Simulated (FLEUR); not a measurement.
# CrIr3: which magnetic order is lowest, part 4 of 4

Aim: find out whether CrIr3 carries moments, and which collinear order costs least.

FLEUR MaX-R8.1; PBE; all-electron FLAPW, Dirac cores, scalar-relativistic bands.

So far, largest spin moment in the muffin-tin sphere (μB): step 2 (order 1, typed as ferro +) 1.78; step 3 (start 2: antiferro q=(1/2,1/2,1/2) +-) 1.80; step 5 (order 4, typed as antiferro q=(0,0,1/2) +-) 1.41.

## 8. Spin–orbit coupling, moments along [001]

Level of this step: PBE; all-electron FLAPW, Dirac cores, scalar-relativistic bands with spin-orbit coupling (FLEUR).

Spin–orbit coupling ties the spins to the lattice and lets orbital moments form.

A new self-consistent run of the start ferro +, with the moments along z.

inp.xml reads:

```
<?xml version="1.0" encoding="UTF-8" standalone="no"?>
<fleurInput fleurInputVersion="0.39">
   <comment>
      CrIr3
   </comment>
   <calculationSetup>
      <cutoffs Kmax="3.6" Gmax="10.8" GmaxXC="10.8" numbands="139"/>
      <scfLoop itmax="90" minDistance="0.00002" maxIterBroyd="15" imix="Anderson" alpha="0.05" precondParam="0.0" spinf="2.0" sdNocoIR="T"/>
      <coreElectrons ctail="T" frcor="F" kcrel="0" coretail_lmax="0"/>
      <xcFunctional name="pbe" relativisticCorrections="F"/>
      <magnetism jspins="2"/>
      <soc l_soc="T" theta="0.0" phi="0.0" spav="F"/>
      <expertModes spex="0" secvar="F"/>
      <geometryOptimization l_f="F" forcealpha="1.0" forcemix="BFGS" epsdisp="0.00001" epsforce="0.00001"/>
      <ldaU l_linMix="F" mixParam="0.05" spinf="1.0"/>
   </calculationSetup>
   <cell>
      <bzIntegration valenceElectrons="59.0" mode="hist" fermiSmearingEnergy="0.00183747">
         <kPointListSelection listName="default-1"/>
         <xi:include xmlns:xi="http://www.w3.org/2001/XInclude" href="kpts.xml"> </xi:include>
      </bzIntegration>
      <xi:include xmlns:xi="http://www.w3.org/2001/XInclude" href="sym.xml"> </xi:include>
      <bulkLattice scale="1.0">
         <bravaisMatrix>
            <row-1>    7.2076751127272773     0.0000000000000000     0.0000000000000000</row-1>
            <row-2>    0.0000000000000000     7.2076751127272773     0.0000000000000000</row-2>
            <row-3>    0.0000000000000000     0.0000000000000000     7.2076751127272773</row-3>
         </bravaisMatrix>
      </bulkLattice>
   </cell>
   <atomSpecies>
      <species name="Chromium (2.500" element="Cr" atomicNumber="24">
         <mtSphere radius="2.48" gridPoints="819" logIncrement="0.015"/>
         <atomicCutoffs lmax="10" lnonsphr="8"/>
         <electronConfig flipSpins="F">
            <coreConfig>(1s1/2) (2s1/2) (2p1/2) (2p3/2)</coreConfig>
            <valenceConfig>(3s1/2) (3p1/2) (3p3/2) (4s1/2) (3d3/2) (3d5/2)</valenceConfig>
            <stateOccupation state="(4s1/2)" spinUp="0.5" spinDown="0.5"/>
            <stateOccupation state="(3d3/2)" spinUp="1.0" spinDown="1.0"/>
            <stateOccupation state="(3d5/2)" spinUp="2.75" spinDown="0.25"/>
         </electronConfig>
         <energyParameters s="4" p="4" d="3" f="4"/>
         <lo type="SCLO" l="0" n="3" eDeriv="0"/>
         <lo type="SCLO" l="1" n="3" eDeriv="0"/>
      </species>
      <species name="Iridium (Ir)" element="Ir" atomicNumber="77">
         <mtSphere radius="2.48" gridPoints="819" logIncrement="0.016"/>
         <atomicCutoffs lmax="10" lnonsphr="8"/>
         <electronConfig flipSpins="F">
            <coreConfig>(1s1/2) (2s1/2) (2p1/2) (2p3/2) (3s1/2) (3p1/2) (3p3/2) (4s1/2) (3d3/2) (3d5/2) (4p1/2) (4p3/2) (5s1/2) (4d3/2) (4d5/2) (4f5/2) (4f7/2)</coreConfig>
            <valenceConfig>(5p1/2) (5p3/2) (6s1/2) (5d3/2) (5d5/2)</valenceConfig>
            <stateOccupation state="(5d3/2)" spinUp="1.400000" spinDown="1.400000"/>
            <stateOccupation state="(5d5/2)" spinUp="2.100000" spinDown="2.100000"/>
         </electronConfig>
         <energyParameters s="6" p="6" d="5" f="5"/>
         <lo type="SCLO" l="1" n="5" eDeriv="0"/>
      </species>
   </atomSpecies>
   <atomGroups>
      <atomGroup species="Chromium (2.500">
         <relPos label="                   1">.0000000000 .0000000000 .0000000000</relPos>
         <force calculate="T" relaxXYZ="TTT"/>
      </atomGroup>
      <atomGroup species="Iridium (Ir)">
         <relPos label="                   2">.0000000000 1.000/2.000 1.000/2.000</relPos>
         <relPos label="                   4">1.000/2.000 .0000000000 1.000/2.000</relPos>
         <force calculate="T" relaxXYZ="TTT"/>
      </atomGroup>
      <atomGroup species="Iridium (Ir)">
         <relPos label="                   3">1.000/2.000 1.000/2.000 .0000000000</relPos>
         <force calculate="T" relaxXYZ="TTT"/>
      </atomGroup>
   </atomGroups>
   <output dos="F" band="F" slice="F">
      <bandDOS minEnergy="-.5*Htr" maxEnergy="0.5*Htr" sigma="0.015" storeEVData="T"/>
      <plotting iplot="0" polar="F">
         <plot TwoD="T" vec1="  1.0  0.0  0.0" vec2="  0.0  1.0  0.0" vec3="  0.0  0.0  1.0" zero="  0.0  0.0  0.0" file="plot"/>
      </plotting>
      <moessbauerParams electricFieldGradient="F" isomerShift="F" coreHyperfine="F" valenceHyperfine="F"/>
   </output>
</fleurInput>
```

crystal.txt reads:

```
CrIr3
&input film=F cartesian=F /
3.81413741330  0.00000000000  0.00000000000
0.00000000000  3.81413741330  0.00000000000
0.00000000000  0.00000000000  3.81413741330
1.8897261246
1.0 1.0 1.0

4
24 0.00000000000  0.00000000000  0.00000000000 : 2.500
77 0.00000000000  0.50000000000  0.50000000000
77 0.50000000000  0.50000000000  0.00000000000
77 0.50000000000  0.00000000000  0.50000000000

&soc 0.0000000 0.0000000 /
&kpt div1=8 div2=8 div3=8 gamma=T /
```

Launch:

```console
OMP_NUM_THREADS=1 inpgen -f crystal.txt > inpgen.log  # inp.xml is then edited as shown
OMP_NUM_THREADS=1 mpirun -n 4 fleur_MPI > fleur.log
```

Output:

```text
[banner, memory and clock lines left out]
Welcome to FLEUR        (www.flapw.de)
      MaX-Release 8.1          (www.max-centre.eu)

 ========== k-point set info ==========
 Selected k-point list: default-1
 k-point list type: mesh
 0 x 0 x 0
 Number of k points: 92

 [... set-up left out ...]
 Iteration:     1   Distance:      45.81822624 me/bohr^3
 Iteration:     2   Distance:      24.33701076 me/bohr^3
 Iteration:     3   Distance:      14.57637082 me/bohr^3
 Iteration:     4   Distance:      16.24143122 me/bohr^3
 Iteration:     5   Distance:       6.50103085 me/bohr^3
 Iteration:     6   Distance:      10.86622024 me/bohr^3
 Iteration:     7   Distance:       2.05671779 me/bohr^3
 Iteration:     8   Distance:       2.11460943 me/bohr^3
 Iteration:     9   Distance:       1.28046924 me/bohr^3
 Iteration:    10   Distance:       0.73338694 me/bohr^3
 Iteration:    11   Distance:       0.51481507 me/bohr^3
 Iteration:    12   Distance:       0.21540671 me/bohr^3
 Iteration:    13   Distance:       0.12693263 me/bohr^3
 Iteration:    14   Distance:       0.04466680 me/bohr^3
[... lines left out ...]
 Iteration:    21   Distance:       0.00271520 me/bohr^3
 Iteration:    22   Distance:       0.00182272 me/bohr^3
 Iteration:    23   Distance:       0.00109314 me/bohr^3
 Iteration:    24   Distance:       0.00038036 me/bohr^3
 Iteration:    25   Distance:       0.00034536 me/bohr^3
 Iteration:    26   Distance:       0.00006029 me/bohr^3
 Iteration:    27   Distance:       0.00001168 me/bohr^3

 ********************************************************************
 Run finished successfully
 Stop message:
   all done
 ********************************************************************

--- out.xml (last complete iteration) ---
<iteration numberForCurrentRun="   27" overallNumber="   27">
         [... left out ...]
         <bandgap value="0.0000000000" units="eV"/>
         <sumValenceSingleParticleEnergies value="-20.2151206009" units="Htr"/>
         <FermiEnergy value="0.5389397083" units="Htr"/>
         [... left out ...]
         <magneticMomentsInMTSpheres units="muBohr">
            <globalMagMoment atomType="1" vec="0.00000   0.00000   1.80063"/>
            <globalMagMoment atomType="2" vec="0.00000   0.00000  -0.17809"/>
            <globalMagMoment atomType="3" vec="0.00000   0.00000  -0.17425"/>
         </magneticMomentsInMTSpheres>
         <orbitalMomentsInMTSpheres units="muBohr">
            <globalMagMoment atomType="1" vec="0.00000   0.00000   0.04137"/>
            <globalMagMoment atomType="2" vec="0.00000   0.00000  -0.03969"/>
            <globalMagMoment atomType="3" vec="0.00000   0.00000  -0.04956"/>
         </orbitalMomentsInMTSpheres>
         [... left out ...]
         <totalEnergy value="   -54625.4782602564" units="Htr">
            <sumOfEigenvalues value="   -33457.1609166906">
               <coreElectrons value="-33436.9457960897"/>
               <valenceElectrons value="-20.2151206009"/>
            </sumOfEigenvalues>
         [... left out ...]
            <freeEnergy value="-54625.4790871596"/>
            <extrapolationTo0K value="-54625.4786737080"/>
         </totalEnergy>
         <densityConvergence units="me/bohr^3">
            <chargeDensity spin="1" distance="0.0000082531"/>
            <chargeDensity spin="2" distance="0.0000065373"/>
            <overallChargeDensity distance="0.0000092364"/>
            <spinDensity distance="0.0000116787"/>
         </densityConvergence>
      </iteration>
```

Elapsed: 5.8 min, on 4 MPI ranks of Intel Xeon Platinum 8488C (Sapphire Rapids), shared host; peak memory 0.66 GiB.

Spin moment in the muffin-tin sphere by atom:

| atom | spin moment in the muffin-tin sphere (μB) |
| --- | --- |
| Cr1 | 1.80 |
| Ir2 | -0.18 |
| Ir3 | -0.17 |
| Ir4 | -0.18 |

This step gave:

```yaml
free_energy: -1486435.0103 eV
program_s_band_gap_on_this_mesh_in_a_metal_only_a_level_spacing: 0 eV
magnetization: 1.284 μB
final_state: ferromagnetic, with opposed induced moments
orbital_moment_along_the_spin: 0.04137 μB
```

Orbital moment in the sphere, along the spin axis by atom:

| atom | orbital moment in the sphere, along the spin axis (μB) |
| --- | --- |
| Cr1 | 0.0414 |
| Ir2 | -0.0397 |
| Ir3 | -0.0496 |
| Ir4 | -0.0397 |

## 9. Results

```yaml
lowest_state_found: ferromagnetic (typed ferro +)
largest_site_spin_moment: 1.78 μB
next_finished_state: antiferromagnetic, 76.5 meV a seeded atom higher
energy_gained_by_spin_polarisation: 195 meV a seeded atom
orbital_moment_on_the_atom_of_largest_spin_along_its_spin_spin_orbit_run: 0.0414 μB
```

What this shows: The lowest state found is ferromagnetic, reached from the start ferro +, with moments up to 1.78 μB. The next finished state costs 76 meV a seeded atom. 1 start gave no converged result and is missing from the ranking; where cut off, the energy had nearly settled 157 meV a seeded atom over the lowest. On the atom of largest spin the orbital moment is almost quenched. This is the lowest of 4 finished starts, no proof of the ground state.

[Logs and program files are shortened in this print: banners, set-up blocks, solver, clock and traceback lines can be left out without a mark of their own.]

[Logs are printed without paths, hosts, clocks, repeated set-up lines and the standing remarks that a program may print on its own settings, such as how far it seeks lower states.]

[Hosts, paths, dates, database ids (printed as entryN), source tags and the programs' standing remarks are cut or masked in the printed files.]

[Where a cell is said to come from a database of computed structures, the database is the Materials Project.]
